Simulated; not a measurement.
## MnRh: parallel and opposed starts

A self-consistent run ends on one state, which hangs on the start. Several orders of MnRh are therefore started and their energies compared.

Calculated with an electronic-structure code; PBEsol; plane-wave spin-polarised DFT, collinear, default PAW files, self-consistent single point.

Report form: the programs' logs are mostly left out.

In doubt: couplings from runs with rigid moments are approximate, which bears on exchange couplings and what follows from them.

## Step 1: Set-up

It takes space group P4/mmm (No. 123, tetragonal). Conventional cell: a = 2.779 Å, b = 2.779 Å, c = 3.560 Å, α = 90.00°, β = 90.00°, γ = 90.00°. Nearest to Mn lie 8 Rh at 2.65 Å and 4 Mn at 2.78 Å. Nearest to Rh lie 8 Mn at 2.65 Å and 4 Rh at 2.78 Å. Farther neighbours are not listed.

## Step 2: Start 1: ferro +

A self-consistent run from these starting moments shows which magnetic state they lead to.

All moments start parallel, the simplest order.

The input, input.yaml:

```yaml
crystal:
  lattice:
    - [2.7789296501, 0.0, 0.0]
    - [0.0, 2.7789296501, 0.0]
    - [0.0, 0.0, 3.56]
  atoms:
    - { symbol: Mn, position: [0.0, 0.0, 0.0], spin: 3.5 }
    - { symbol: Rh, position: [0.5, 0.5, 0.5] }
magnetization:
  spin_polarized: true
kpoints:
  mp_grid: { grid: [14, 14, 10] }
hamiltonian:
  xc: pbesol
scf:
  occupations: { method: fermi_dirac, width: 0.15 }
  lower_state_search: "off"
checkpoint:
  write: ground.run
  compress: false
  write_wavefunctions: false
  write_every: 100000
```

On the command line:

```sh
dft run input.yaml --threads 2 --pin off --max-ram 5120MiB --backend cpu --events-out ev --progress --plain --runs-dir out
```

Elapsed: 7.6 s, on 2 threads of Arm Neoverse V2, shared host; peak memory 0.44 GiB; 15 s of CPU time.

Site moment by atom:

```
atom  site moment (μB)
 Mn1              3.13
 Rh2              0.09
```

The run ends ferromagnetic, with moments up to 3.13 μB.

## Step 3: Start 2: antiferro q=(0,1/2,1/2) +−

Wavevectors q are in fractions of the reciprocal vectors of the first cell as typed.

Opposed moments come next.

This order needs a doubled cell of 4 atoms.

input.yaml, the sections that differ from step 2:

```yaml
crystal:
  lattice:
    - [2.7789296501, 0.0, 0.0]
    - [0.0, 5.5578593002, 0.0]
    - [0.0, 2.7789296501, 3.56]
  atoms:
    - { symbol: Mn, position: [0.0, 0.0, 0.0], spin: 3.5 }
    - { symbol: Mn, position: [0.0, 0.5, 0.0], spin: -3.5 }
    - { symbol: Rh, position: [0.5, 0.0, 0.5] }
    - { symbol: Rh, position: [0.5, 0.5, 0.5] }
kpoints:
  mp_grid: { grid: [13, 10, 10] }
# magnetization, hamiltonian, scf, checkpoint: as in step 2
```

Wall time 19 s (2 threads); peak memory 0.79 GiB; 34 s of CPU time.

Site moment by atom:

```
atom  site moment (μB)
 Mn1              3.19
 Mn2             -3.19
 Rh3              0.00
 Rh4              0.00
```

The run ends antiferromagnetic, with moments up to 3.19 μB, 76.9 meV an atom below the first run in free energy.

## Step 4: Run 3 (antiferro q=(0,1/2,0) +−)

The density is converged from the given moments; the state reached depends on that start.

The cell is doubled to 4 atoms to hold this order.

This run holds the same structure in another cell (c 4.516 → 3.560 Å, α 52.0 → 90.0°).

input.yaml, the sections that differ from step 3:

```yaml
crystal:
  lattice:
    - [2.7789296501, 0.0, 0.0]
    - [0.0, 5.5578593002, 0.0]
    - [0.0, 0.0, 3.56]
  atoms:
    - { symbol: Mn, position: [0.0, 0.0, 0.0], spin: 3.5 }
    - { symbol: Mn, position: [0.0, 0.5, 0.0], spin: -3.5 }
    - { symbol: Rh, position: [0.5, 0.25, 0.5] }
    - { symbol: Rh, position: [0.5, 0.75, 0.5] }
kpoints:
  mp_grid: { grid: [14, 7, 10] }
# magnetization, hamiltonian, scf, checkpoint: as in step 3
```

The job ended after 13 s (2 threads; peak memory 0.73 GiB).

Site moment by atom:

```
atom  site moment (μB)
 Mn1              3.12
 Mn2             -3.12
 Rh3              0.00
 Rh4              0.00
```

The run ends antiferromagnetic, with moments up to 3.12 μB, 68.1 meV an atom below the first run in free energy.

## Step 5: Start 4: antiferro q=(0,0,1/2) +−

This order needs a doubled cell of 4 atoms.

This run holds the same structure in another cell (b 5.558 → 2.779 Å, c 3.560 → 7.120 Å).

input.yaml, the sections that differ from step 4:

```yaml
crystal:
  lattice:
    - [2.7789296501, 0.0, 0.0]
    - [0.0, 2.7789296501, 0.0]
    - [0.0, 0.0, 7.12]
  atoms:
    - { symbol: Mn, position: [0.0, 0.0, 0.0], spin: 3.5 }
    - { symbol: Mn, position: [0.0, 0.0, 0.5], spin: -3.5 }
    - { symbol: Rh, position: [0.5, 0.5, 0.25] }
    - { symbol: Rh, position: [0.5, 0.5, 0.75] }
kpoints:
  mp_grid: { grid: [14, 14, 5] }
# magnetization, hamiltonian, scf, checkpoint: as in step 4
```

The job ended after 7.2 s (2 threads; peak memory 0.55 GiB; 14 s of CPU time).

The run ends antiferromagnetic, with moments up to 3.20 μB, 15.6 meV an atom below the first run in free energy.

## Step 6: The states side by side

Lowest of the starts tried; no proof of the ground state. Ranking, by row:

```
               typed order        final state  order kept  energy over the lowest (meV an atom)  energy (meV a magnetic atom)  largest moment (μB)  net moment (μB a cell)  atoms
antiferro q=(0,1/2,1/2) +-  antiferromagnetic         yes                                     0                             0                3.189                       0      4
  antiferro q=(0,1/2,0) +-  antiferromagnetic         yes                                 8.732                         17.46                3.123                       0      4
  antiferro q=(0,0,1/2) +-  antiferromagnetic         yes                                 61.27                         122.5                3.195                       0      4
                   ferro +      ferromagnetic         yes                                 76.87                         153.7                3.135                   3.306      2
```

## Step 7: Against a Heisenberg model

Couplings from a run on the lowest state (rigid moments), the nearest shells, then any above a tenth of the largest J:

```
 pair  distance (Å)  mean J (meV)  range within the shell (meV)
Mn–Mn          2.78         -34.0                            13
Mn–Mn          3.56          9.36                             0
Mn–Mn          3.93        -0.561                             0
Mn–Mn          4.52         -5.44                           1.4
Mn–Mn          5.30          2.66                             0
Mn–Mn          5.56         -2.17                           4.2
Mn–Mn          6.21        -0.222                          0.17
Mn–Mn          6.60        -0.138                          0.14
```

With E = −Σ J e·e over ordered pairs, summed pair by pair out to 10.96 Å, the orders cost (meV a magnetic atom):

```
               typed order  self-consistent  from the couplings
antiferro q=(0,1/2,1/2) +-              0.0                 0.0
  antiferro q=(0,1/2,0) +-             17.5                 1.8
  antiferro q=(0,0,1/2) +-            122.5               103.5
                   ferro +            153.7               118.1
```

## Step 8: Results

```json
{
 "lowest state found": "antiferromagnetic (typed antiferro q=(0,1/2,1/2) +−)",
 "largest site moment in that state": "3.19 μB",
 "net moment a cell in that state": "0 μB",
 "next state": "antiferromagnetic, 17.5 meV a magnetic atom higher"
}
```

In words: Of the runs that finished, the antiferromagnetic state from the start «antiferro q=(0,1/2,1/2) +−» lies lowest, with moments up to 3.19 μB, 17 meV a magnetic atom below the next, another antiferromagnetic state. The moments on Mn change by no more than 3 % between the orders, so they keep their size. A coupling run on the lowest state with moments reads a negative rotation (-486 meV a cell at q = (-0.50, 0.08, -0.46) of its cell, a point of a coarse mesh), so another order, collinear or not, may lie lower; for orders in the ranking the self-consistent energies outweigh this reading. The couplings rank the orders as the self-consistent runs do; the largest miss is 35.6 meV, on an order at 154 meV. These are free energies at a smearing of 0.15 eV; extrapolated to zero width the step to the next state is 30.0 meV a magnetic atom.

Caveats: The k meshes of the cells are not all equivalent, which blurs small differences. Only free energies at a smearing of 0.15 eV are compared; with states at the Fermi level the differences shift at zero width. Only 4 distinct end states were reached, which is no proof of the ground state: further patterns and wavevectors are not in the ranking. The cell is a database entry; whether it is the phase that this substance takes at low temperature was not checked, so the results belong to this structure alone. The program's own search for lower states was off in the run that this rests on.

[Logs and program files are shortened in this print: banners, set-up blocks, solver, clock and traceback lines can be left out without a mark of their own.]

[Logs are printed without paths, hosts, clocks, repeated set-up lines and the standing remarks that a program may print on its own settings, such as how far it seeks lower states.]

[Hosts, paths, dates, database ids (printed as entryN), source tags and the programs' standing remarks are cut or masked in the printed files.]

[Where a cell is said to come from a database of computed structures, the database is the Materials Project.]
